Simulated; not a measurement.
# H_i (6-fold void) (−1) in a 64-atom cell of AlH3 (R-3c)

How does the lattice of AlH3 (R-3c) respond to H_i (6-fold void) at charge −1, and which states lie at the filling edge? The model is a cell of 64 host atoms with 1 H put in.

Method: plane-wave PAW DFT, PBEsol; relaxation and single points of a defect supercell at fixed charge in a uniform background.

### 1. The structure

The cell holds 65 atoms: 16 Al and 49 H. Its edges and angles: a = 9.317 Å, b = 9.317 Å, c = 9.317 Å, α = 55.6°, β = 55.6°, γ = 55.6°. It derives from AlH3 (space group R-3c). Nearest the centre at fractional (0.091, 0.091, 0.091): H65 at 0.00 Å, H15 at 1.71 Å, H22 at 1.71 Å, H37 at 1.71 Å, H36 at 1.83 Å, H19 at 1.83 Å, H16 at 1.83 Å, Al2 at 2.13 Å. The cell carries charge −1.

Coordinates:

```xyz
65
Lattice="4.3455 2.5088 7.8505 -4.3455 2.5088 7.8505 0.0000 -5.0177 7.8505" Properties=species:S:1:pos:R:3 pbc="T T T"
Al    0.0000    0.0000    5.8878
Al    0.0000    0.0000    0.0000
H    -0.7552    1.2008    4.9065
H     1.4175    0.0536    4.9065
H     0.6623    1.2544    6.8691
H    -1.4175   -0.0536    6.8691
H     0.7552   -1.2008    6.8691
H    -0.6623   -1.2544    4.9065
Al    0.0000   -2.5088    9.8131
Al    0.0000   -2.5088    3.9252
H    -0.7552   -1.3081    8.8318
H     1.4175   -2.4552    8.8318
H     0.6623   -1.2544   10.7944
H    -1.4175   -2.5625   10.7944
H     0.7552   -3.7096   10.7944
H    -0.6623   -3.7633    8.8318
Al   -2.1727    1.2544    9.8131
Al   -2.1727    1.2544    3.9252
H    -2.9279    2.4552    8.8318
H    -0.7552    1.3081    8.8318
H    -1.5104    2.5088   10.7944
H    -3.5902    1.2008   10.7944
H    -1.4175    0.0536   10.7944
H    -2.8350    0.0000    8.8318
Al   -2.1727   -1.2544   13.7383
Al   -2.1727   -1.2544    7.8505
H    -2.9279   -0.0536   12.7570
H    -0.7552   -1.2008   12.7570
H    -1.5104    0.0000   14.7196
H    -3.5902   -1.3081   14.7196
H    -1.4175   -2.4552   14.7196
H    -2.8350   -2.5088   12.7570
Al    2.1727    1.2544    9.8131
Al    2.1727    1.2544    3.9252
H     1.4175    2.4552    8.8318
H     3.5902    1.3081    8.8318
H     2.8350    2.5088   10.7944
H     0.7552    1.2008   10.7944
H     2.9279    0.0536   10.7944
H     1.5104    0.0000    8.8318
Al    2.1727   -1.2544   13.7383
Al    2.1727   -1.2544    7.8505
H     1.4175   -0.0536   12.7570
H     3.5902   -1.2008   12.7570
H     2.8350    0.0000   14.7196
H     0.7552   -1.3081   14.7196
H     2.9279   -2.4552   14.7196
H     1.5104   -2.5088   12.7570
Al    0.0000    2.5088   13.7383
Al    0.0000    2.5088    7.8505
H    -0.7552    3.7096   12.7570
H     1.4175    2.5625   12.7570
H     0.6623    3.7633   14.7196
H    -1.4175    2.4552   14.7196
H     0.7552    1.3081   14.7196
H    -0.6623    1.2544   12.7570
Al    0.0000    0.0000   17.6635
Al    0.0000    0.0000   11.7757
H    -0.7552    1.2008   16.6822
H     1.4175    0.0536   16.6822
H     0.6623    1.2544   18.6448
H    -1.4175   -0.0536   18.6448
H     0.7552   -1.2008   18.6448
H    -0.6623   -1.2544   16.6822
H     0.0000    0.0000    2.1330
```

The host's dielectric constants go in as inputs: (4.97, 4.97, 5.17) for the electrons alone, (11.61, 11.61, 14.44) with the ions, computed on the host (DFPT, PBEsol).

The cell's shortest repeat is 8.7 Å.

### 2. Relaxation, PBEsol

Each atom starts 0.08 Å or so off its site in a random direction: a symmetric start keeps its symmetry, and would miss off-centre moves and Jahn–Teller distortions. Forces are taken at one point at (¼, ¼, ¼). The cell holds 1 electron more than the neutral one, with a uniform background that keeps it neutral on the whole.

Contents of qm1.relax/input.yaml:

```yaml
crystal:
  lattice:
    - [2.17272665, 1.25442433, 3.92522725]
    - [-2.17272665, 1.25442433, 3.92522725]
    - [0.0, -2.50884861, 3.92522727]
  atoms:
    - { symbol: Al, position: [0.5, 0.5, 0.5] }
    - { symbol: Al, position: [0.0, 0.0, 0.0] }
    - { symbol: H, position: [0.40241194, 0.75, 0.09758806] }
    - { symbol: H, position: [0.75, 0.09758806, 0.40241194] }
    - { symbol: H, position: [0.90241194, 0.59758806, 0.25] }
    - { symbol: H, position: [0.25, 0.90241194, 0.59758806] }
    - { symbol: H, position: [0.59758806, 0.25, 0.90241194] }
    - { symbol: H, position: [0.09758806, 0.40241194, 0.75] }
  supercell: [2, 2, 2]
  defects:
    - { interstitial: { symbol: H, position: [0.090567, 0.090567, 0.090567] } }
total_charge: -1
basis:
  ecutwfc: 420
  xc_grid: 2
hamiltonian:
  xc: pbesol
kpoints:
  mp_grid: { grid: [1, 1, 1], shift: [0.25, 0.25, 0.25] }
scf:
  occupations: { method: fixed }
  max_iter: 80
output:
  forces: true
  charged_corrections:
    epsilon: [4.97, 4.97, 5.17]
    static_epsilon: [11.61, 11.61, 14.44]
relax:
  f_tol: 0.02
  max_steps: 80
  random_displacement: { amplitude: 0.08, seed: 6241 }
checkpoint:
  write: "../qm1.relax.run"
  compress: false
  write_wavefunctions: true
  write_every: 100000
```

Run with:

```console
$ dft run input.yaml --threads 2 --pin off --max-ram 3768MiB --backend cpu --events-out ev --progress --plain --runs-dir out
```

Numbers of over 12 decimals in the logs are rounded to 6 here.

The log of the run:

```text
[... repeated set-up lines and file paths are left out, and long positions are rounded to six places ...]
Engine: dft, x86_64-unknown-linux-gnu
Pseudopotentials: kind: paw
Pseudopotential: Al, paw, valence charge 3, recommended cutoff 420 eV (normal), Al.paw
Pseudopotential: H, paw, valence charge 1, recommended cutoff 420 eV (normal), H.paw
Functional definition: PBEsol
  exchange = pbesol_x
  correlation = pbesol_c
Crystal: 65 atoms, lattice volume = 513.518 Å³
Basis set: ecut = 420 eV, 10017 PW (Γ), exchange–correlation on 128×128×128 points (8 copies of the dense FFT grid, shifted against one another)
Bands: 114, of which v1, the nominal top of the filled ones, is band 49 counted from 1 (48 counted from 0)
Symmetry: 1 space group operations
k-points: 1
Non-local potential: Al, projectors of the file, l = 0: 2, l = 1: 2, l = 2: 1
Non-local potential: H, projectors of the file, l = 0: 2, l = 1: 1
PAW form: soft (Blöchl's): semilocal exchange-correlation on the pseudo side does not see the compensation charge
PAW frozen core: Al, regenerated for the run's functional, and the local potential with it (the file was generated under x = pbe(κ = 0.804, μ = 0.219515), c = pbe(β = 0.066725))
PAW one-centre angular grid: Al, 110 points (default); XC on 64 Gauss nodes
PAW one-centre angular grid: H, 110 points (default); XC on 64 Gauss nodes
Initial density: superposition of atomic densities (neutral atoms scaled as one to the charged cell's electrons: chi_scale 0, normalization atom), corrected by the library's trained network
Initial wavefunctions: pseudopotential atomic-orbital guess
Functional: x = pbesol(κ = 0.804, μ = 0.123457), c = pbesol(β = 0.046)
SCF iter   1: F=—  HF=-9150.656763 eV  |F-HF|=—  |Δ(HF+E_count)|=         —  Δρ=1.30e-2  dr2=1.32e0  ethr=1.77e-3  ⟨swp⟩=4.0  Hψ=379  notcnv=0  defer=61
preconditioner: auto → Resta (q_TF=auto, 2.070 Å⁻¹)  ε∞=3.0  [insulator: Δε(μ)=0.859 eV  Ē_g=11.454 eV  n_scr=70 (ndim 8)  ℏωp=16.2 eV  f_vac=0.000  ε∞_Penn≈3.0]
SCF iter   2: F=—  HF=-9150.322354 eV  |F-HF|=—  |Δ(HF+E_count)|=   3.34e-1  Δρ=5.01e-3  dr2=1.10e-1  ethr=1.34e-3  ⟨swp⟩=2.0  Hψ=123  notcnv=0  defer=62
SCF iter   3: F=—  HF=-9150.297641 eV  |F-HF|=—  |Δ(HF+E_count)|=   2.47e-2  Δρ=1.84e-3  dr2=1.64e-2  ethr=1.12e-4  ⟨swp⟩=3.0  Hψ=92  notcnv=0  defer=63
SCF iter   4: F=—  HF=-9150.295113 eV  |F-HF|=—  |Δ(HF+E_count)|=   2.53e-3  Δρ=2.74e-4  dr2=4.33e-4  ethr=1.67e-5  ⟨swp⟩=3.0  Hψ=103  notcnv=0  defer=63
SCF iter   5: F=—  HF=-9150.295321 eV  |F-HF|=—  |Δ(HF+E_count)|=   2.08e-4  Δρ=6.89e-5  dr2=4.80e-5  ethr=4.42e-7  ⟨swp⟩=3.0  Hψ=151  notcnv=0  defer=61
SCF iter   6: F=-9150.295327 eV  HF=-9150.295327 eV  |F-HF|=5.53e-7  |Δ(HF+E_count)|=   5.33e-6  Δρ=1.49e-5  dr2=1.48e-6  ethr=1.02e-8  ⟨swp⟩=4.0  Hψ=234  notcnv=0
SCF 1 converged in 6 iterations: F = -9150.295327 eV  dr2 = 1.48e-6
  greatest PAW one-centre occupation: 0.405 electrons in one spin orbital (limit 2), on the Al atom at site 56 (counted from 0), in its partial waves of l = 0
relax step   1: F+E_penalty+E_count = -9150.29532714 eV  Δ(F+E_penalty+E_count) = +0.000e0 eV  max|allowed force component| = 1.494e0 eV/Å  Δτ_max = 0.0000 Å  (6 SCF iters, dr2 threshold 1.00e-5 eV, accepted)
[... the SCF cycles and remarks between the steps are left out from here to the last step ...]
relax step   2: F+E_penalty+E_count = -9151.80424701 eV  Δ(F+E_penalty+E_count) = -1.509e0 eV  max|allowed force component| = 6.223e-1 eV/Å  Δτ_max = 0.1990 Å  (5 SCF iters, dr2 threshold 1.00e-4 eV, accepted)
relax step   3: F+E_penalty+E_count = -9152.11097401 eV  Δ(F+E_penalty+E_count) = -3.067e-1 eV  max|allowed force component| = 5.378e-1 eV/Å  Δτ_max = 0.1325 Å  (5 SCF iters, dr2 threshold 2.42e-5 eV, accepted)
relax step   4: F+E_penalty+E_count = -9152.30510191 eV  Δ(F+E_penalty+E_count) = -1.941e-1 eV  max|allowed force component| = 7.750e-1 eV/Å  Δτ_max = 0.2000 Å  (5 SCF iters, dr2 threshold 5.02e-5 eV, accepted)
relax step   5: F+E_penalty+E_count = -9152.48172266 eV  Δ(F+E_penalty+E_count) = -1.766e-1 eV  max|allowed force component| = 3.738e-1 eV/Å  Δτ_max = 0.1693 Å  (4 SCF iters, dr2 threshold 1.00e-4 eV, accepted)
relax step   6: F+E_penalty+E_count = -9152.49099198 eV  Δ(F+E_penalty+E_count) = -9.269e-3 eV  max|allowed force component| = 1.219e0 eV/Å  Δτ_max = 0.1950 Å  (5 SCF iters, dr2 threshold 3.25e-5 eV, accepted)
relax step   7: F+E_penalty+E_count = -9152.58132315 eV  Δ(F+E_penalty+E_count) = -9.033e-2 eV  max|allowed force component| = 5.321e-1 eV/Å  Δτ_max = 0.2000 Å  (4 SCF iters, dr2 threshold 1.00e-4 eV, accepted)
relax step   8: F+E_penalty+E_count = -9152.65249495 eV  Δ(F+E_penalty+E_count) = -7.117e-2 eV  max|allowed force component| = 2.552e-1 eV/Å  Δτ_max = 0.2000 Å  (4 SCF iters, dr2 threshold 5.39e-5 eV, accepted)
relax step   9: F+E_penalty+E_count = -9152.71490082 eV  Δ(F+E_penalty+E_count) = -6.241e-2 eV  max|allowed force component| = 2.106e-1 eV/Å  Δτ_max = 0.1530 Å  (5 SCF iters, dr2 threshold 1.24e-5 eV, accepted)
relax step  10: F+E_penalty+E_count = -9152.67703919 eV  Δ(F+E_penalty+E_count) = +3.786e-2 eV  max|allowed force component| = 2.925e-1 eV/Å  Δτ_max = 0.1883 Å  (5 SCF iters, dr2 threshold 1.02e-5 eV, rejected (line search))
relax step  11: F+E_penalty+E_count = -9152.74284489 eV  Δ(F+E_penalty+E_count) = -2.794e-2 eV  max|allowed force component| = 9.890e-2 eV/Å  Δτ_max = 0.0812 Å  (6 SCF iters, accepted)
relax step  12: F+E_penalty+E_count = -9152.74599727 eV  Δ(F+E_penalty+E_count) = -3.152e-3 eV  max|allowed force component| = 3.110e-2 eV/Å  Δτ_max = 0.0185 Å  (4 SCF iters, dr2 threshold 2.16e-6 eV, accepted)
relax step  13: F+E_penalty+E_count = -9152.74367702 eV  Δ(F+E_penalty+E_count) = +2.320e-3 eV  max|allowed force component| = 6.300e-2 eV/Å  Δτ_max = 0.1500 Å  (6 SCF iters, rejected (line search))
relax step  14: F+E_penalty+E_count = -9152.74718780 eV  Δ(F+E_penalty+E_count) = -1.191e-3 eV  max|allowed force component| = 2.645e-2 eV/Å  Δτ_max = 0.0714 Å  (5 SCF iters, accepted)
relax step  15: F+E_penalty+E_count = -9152.74808504 eV  Δ(F+E_penalty+E_count) = -8.972e-4 eV  max|allowed force component| = 3.904e-2 eV/Å  Δτ_max = 0.0620 Å  (5 SCF iters, accepted)
relax step  16: F+E_penalty+E_count = -9152.75154272 eV  Δ(F+E_penalty+E_count) = -3.458e-3 eV  max|allowed force component| = 6.794e-2 eV/Å  Δτ_max = 0.1124 Å  (5 SCF iters, dr2 threshold 1.10e-6 eV, accepted)
relax step  17: F+E_penalty+E_count = -9152.75064192 eV  Δ(F+E_penalty+E_count) = +9.008e-4 eV  max|allowed force component| = 1.883e-1 eV/Å  Δτ_max = 0.1651 Å  (5 SCF iters, dr2 threshold 4.62e-6 eV, rejected (line search))
relax step  18: F+E_penalty+E_count = -9152.76003202 eV  Δ(F+E_penalty+E_count) = -8.489e-3 eV  max|allowed force component| = 6.082e-2 eV/Å  Δτ_max = 0.0826 Å  (5 SCF iters, accepted)
relax step  19: F+E_penalty+E_count = -9152.76998316 eV  Δ(F+E_penalty+E_count) = -9.951e-3 eV  max|allowed force component| = 4.480e-2 eV/Å  Δτ_max = 0.0825 Å  (5 SCF iters, dr2 threshold 2.96e-6 eV, accepted)
relax step  20: F+E_penalty+E_count = -9152.78178717 eV  Δ(F+E_penalty+E_count) = -1.180e-2 eV  max|allowed force component| = 6.178e-2 eV/Å  Δτ_max = 0.1216 Å  (5 SCF iters, dr2 threshold 1.09e-6 eV, accepted)
relax step  21: F+E_penalty+E_count = -9152.77648823 eV  Δ(F+E_penalty+E_count) = +5.299e-3 eV  max|allowed force component| = 2.079e-1 eV/Å  Δτ_max = 0.1898 Å  (5 SCF iters, dr2 threshold 2.07e-6 eV, rejected (line search))
relax step  22: F+E_penalty+E_count = -9152.79052459 eV  Δ(F+E_penalty+E_count) = -8.737e-3 eV  max|allowed force component| = 2.285e-2 eV/Å  Δτ_max = 0.0930 Å  (5 SCF iters, accepted)
relax step  23: F+E_penalty+E_count = -9152.79331307 eV  Δ(F+E_penalty+E_count) = -2.788e-3 eV  max|allowed force component| = 5.360e-2 eV/Å  Δτ_max = 0.0922 Å  (5 SCF iters, accepted)
relax step  24: F+E_penalty+E_count = -9152.78835446 eV  Δ(F+E_penalty+E_count) = +4.959e-3 eV  max|allowed force component| = 1.057e-1 eV/Å  Δτ_max = 0.1424 Å  (5 SCF iters, rejected (line search))
relax step  25: F+E_penalty+E_count = -9152.79657571 eV  Δ(F+E_penalty+E_count) = -3.263e-3 eV  max|allowed force component| = 3.255e-2 eV/Å  Δτ_max = 0.0692 Å  (5 SCF iters, accepted)
relax step  26: F+E_penalty+E_count = -9152.79683306 eV  Δ(F+E_penalty+E_count) = -2.573e-4 eV  max|allowed force component| = 2.762e-2 eV/Å  Δτ_max = 0.0282 Å  (5 SCF iters, accepted)
SCF iter   1: F=—  HF=-9152.797244 eV  |F-HF|=—  |Δ(HF+E_count)|=         —  Δρ=5.45e-4  dr2=1.09e-3  ethr=1.11e-5  ⟨swp⟩=4.0  Hψ=208  notcnv=0  defer=63
SCF iter   2: F=—  HF=-9152.797012 eV  |F-HF|=—  |Δ(HF+E_count)|=   2.31e-4  Δρ=2.81e-4  dr2=2.86e-4  ethr=1.11e-6  ⟨swp⟩=1.0  Hψ=122  notcnv=0  defer=61
SCF iter   3: F=—  HF=-9152.796936 eV  |F-HF|=—  |Δ(HF+E_count)|=   7.60e-5  Δρ=1.25e-5  dr2=7.76e-7  ethr=2.92e-7  ⟨swp⟩=3.0  Hψ=102  notcnv=0  defer=61
SCF iter   4: F=—  HF=-9152.797096 eV  |F-HF|=—  |Δ(HF+E_count)|=   1.59e-4  Δρ=3.15e-6  dr2=4.59e-8  ethr=1.02e-10  ⟨swp⟩=4.0  Hψ=264  notcnv=0
SCF iter   5: F=-9152.797096 eV  HF=-9152.797096 eV  |F-HF|=1.56e-10  |Δ(HF+E_count)|=   1.67e-8  Δρ=4.83e-7  dr2=1.61e-9  ethr=4.69e-11  ⟨swp⟩=1.0  Hψ=220  notcnv=0
SCF 27 converged in 5 iterations: F = -9152.797096 eV  dr2 = 1.61e-9
relax step  27: F+E_penalty+E_count = -9152.79709553 eV  Δ(F+E_penalty+E_count) = -2.625e-4 eV  max|allowed force component| = 6.815e-3 eV/Å  Δτ_max = 0.0125 Å  (5 SCF iters, accepted)
NSCF: frozen V_eff on 1 k-points
the band table was solved once a step of the walk had ended and its energy, with any forces and stress, was formed, with the checks that follow a solve (797 applications of the Hamiltonian). They found nothing against the state; [...]
SCF converged after 5 iterations
Free energy (F): -9152.797096 eV
Harris-Foulkes:  -9152.797096 eV  (|F-HF|=1.56e-10)
Internal energy: -9152.797096 eV  (E = F + TS)
E sigma→0 (E₀):  -9152.797096 eV
Fermi energy:    2.632974 eV
--- Per-component energies (eV) ---
  E_band       = -156.116062
  E_kinetic    = 1076.726400
  E_local      = -646.334098  (includes V_loc(G=0)·N_el)
  E_nonlocal   = 225.852236
  E_hartree    = 163.799990
  E_xc         = -1078.846359
  E_vxc        = -1051.935014  (∫ρ·V_xc dr)
  E_paw        = -7299.198919  (= ΣΔE_a)
  E_vpaw       = -87.963235  (= ΣTr[D̂ρ^β])
  E_aug_tail   = -0.062324  (compensation charges beyond the density's cutoff)
  E_ewald      = -1595.040245
  E_core_change = 0.306224  (= ΣΔE_core)
  E_smearing   = -0.000000  (= −TS)
  E_closure    = 0.000000  (closes the sum)
  E_deformation_potential = -10.716201  (in the stress; not in F)
  Σ components = -9152.797096   (vs F -9152.797096, Δ=0.00e0)
--- Forces (eV/Å), atoms counted from 1 ---
  atom   1  Al    -0.00186656     0.00283204     0.00535492
  atom   2  Al    -0.00525847     0.00173545     0.00530545
  [... 6 atoms left out ...]
  atom   9  Al    -0.00131779     0.00066787    -0.00014886
  [... 5 atoms left out ...]
  atom  15  H      0.00090474     0.00376947     0.00061094
  atom  16  H      0.00012391    -0.00133301    -0.00190954
  [... 2 atoms left out ...]
  atom  19  H     -0.00418966    -0.00638426    -0.00055987
  [... 2 atoms left out ...]
  atom  22  H      0.00157536     0.00117901    -0.00392087
  [... 10 atoms left out ...]
  atom  33  Al     0.00500637     0.00025245     0.00408059
  [... 2 atoms left out ...]
  atom  36  H     -0.00202845     0.00107866    -0.00011379
  atom  37  H      0.00028605     0.00013229     0.00101359
  [... 27 atoms left out ...]
  atom  65  H     -0.00096729     0.00593214    -0.00151567
  max |Σ_I F_I| component: 2.62e-6 eV/Å
--- Charged-cell corrections in eV (Makov–Payne, q = -1.000 e, ε = [11.610, 11.610, 14.440]) ---
  F (periodic)     = -9152.797096  (uncorrected; the corrections below are reported, never added to it)
  E_corr1          = +0.207983  (monopole, q²α_M/2ε̄L, of the cell on which ε is isotropic)
  F Makov-Payne    = -9152.589112  (F + E_corr1; no measured alignment; for a localised charge, not one spread in a band: unchecked)
  no potential alignment in this run, which stands beside a crystal: run the host's input off dft write-host-input, and read the two finished runs by dft place-levels (neither reads a slab, a wire or a sheet, whose cell leaves a vacuum)
--- Band table (eV) ---
  k-point 0: bands = ["-7.4180", "-6.3208", "-5.3494", "-5.2339", [... 106 left out ...] "13.1731", "13.3434", "13.3904", "13.5365"]
--- Relaxed structure (27 steps of the walk, 22 accepted, 0 SCFs on fresh bases) ---
  F+E_penalty+E_count = -9152.79709553 eV   max|allowed force component| = 6.815e-3 eV/Å
  atoms:
    - { symbol: Al, position: [0.248873, 0.252048, 0.250414] }
    - { symbol: Al, position: [0.015864, 0.017072, -0.006804] }
    [... 6 atoms left out ...]
    - { symbol: Al, position: [0.226281, 0.239081, 0.776886] }
    [... 5 atoms left out ...]
    - { symbol: H, position: [0.337361, 0.182500, 0.913928] }
    - { symbol: H, position: [0.006479, 0.250290, 0.827865] }
    [... 2 atoms left out ...]
    - { symbol: H, position: [0.183534, 0.800401, 0.081633] }
    [... 2 atoms left out ...]
    - { symbol: H, position: [0.116678, 0.952206, 0.295949] }
    [... 10 atoms left out ...]
    - { symbol: Al, position: [0.747339, 0.252947, 0.251933] }
    [... 2 atoms left out ...]
    - { symbol: H, position: [0.872026, 0.052658, 0.201953] }
    - { symbol: H, position: [0.953031, 0.296668, 0.124940] }
    [... 27 atoms left out ...]
    - { symbol: H, position: [0.177212, 0.056921, -0.006445] }
```

Elapsed: 83 s, on 2 threads of Intel Xeon Platinum 8259CL at 2.50GHz (Skylake/Cascade Lake), shared host; peak memory 0.71 GiB; 2.6 min of CPU time.

Relaxation path (22 of 27):

| step | energy less that of the first step (eV) | largest force component (eV/Å) |
| --- | --- | --- |
| 1 | 0.0000 | 1.4936 |
| 2 | -1.5089 | 0.6223 |
| 3 | -1.8156 | 0.5378 |
| 5 | -2.1864 | 0.3738 |
| 6 | -2.1957 | 1.2192 |
| 7 | -2.2860 | 0.5321 |
| 8 | -2.3572 | 0.2552 |
| 10 | -2.3817 | 0.2925 |
| 11 | -2.4475 | 0.0989 |
| 12 | -2.4507 | 0.0311 |
| 13 | -2.4484 | 0.0630 |
| 15 | -2.4528 | 0.0390 |
| 16 | -2.4562 | 0.0679 |
| 17 | -2.4553 | 0.1883 |
| 18 | -2.4647 | 0.0608 |
| 20 | -2.4865 | 0.0618 |
| 21 | -2.4812 | 0.2079 |
| 22 | -2.4952 | 0.0228 |
| 23 | -2.4980 | 0.0536 |
| 25 | -2.5012 | 0.0325 |
| 26 | -2.5015 | 0.0276 |
| 27 | -2.5018 | 0.0068 |

Relaxation steps 10, 13, 17, 21, 24 were tried and not accepted.

The atoms that moved most (Å, from the sites as typed, ahead of the random displacement, the mean shift of all atoms taken out):

| atom | dx | dy | dz | length |
| --- | --- | --- | --- | --- |
| H65 | 0.521 | 0.610 | -0.344 | 0.873 |
| H19 | 0.245 | -0.406 | -0.465 | 0.665 |
| H15 | -0.084 | 0.418 | 0.463 | 0.629 |
| H16 | -0.399 | 0.244 | -0.316 | 0.564 |
| Al9 | -0.058 | -0.232 | -0.060 | 0.246 |
| Al2 | -0.007 | 0.107 | 0.206 | 0.233 |
| H21 | -0.176 | 0.083 | -0.121 | 0.229 |
| H48 | 0.075 | -0.009 | 0.157 | 0.174 |

The largest force component ends at 0.0068 eV/Å, within the tolerance of 0.02 eV/Å. The energy fell by 2.50 eV, counted from the randomly displaced start.

Neighbours of H65 at the end:

| atom | distance (Å) |
| --- | --- |
| Al2 | 1.742 |
| Al9 | 1.768 |
| H15 | 1.971 |
| H19 | 2.017 |
| H16 | 2.134 |
| H22 | 2.220 |
| H12 | 2.260 |
| H36 | 2.379 |
| H37 | 2.404 |
| H21 | 2.433 |

[end of part 1 of 2]

[Logs are printed without paths, hosts, clocks, repeated set-up lines and the standing remarks that a program may print on its own settings, such as how far it seeks lower states.]

[Hosts, paths, dates, database ids (printed as entryN), source tags and the programs' standing remarks are cut or masked in the printed files.]

[A defect's name tells the site on which it was built; relaxed atoms can leave that site.]

[For some hosts the program warned that the k-mesh of the response run may be too coarse for force constants and the static dielectric constant; such warnings are not shown here.]
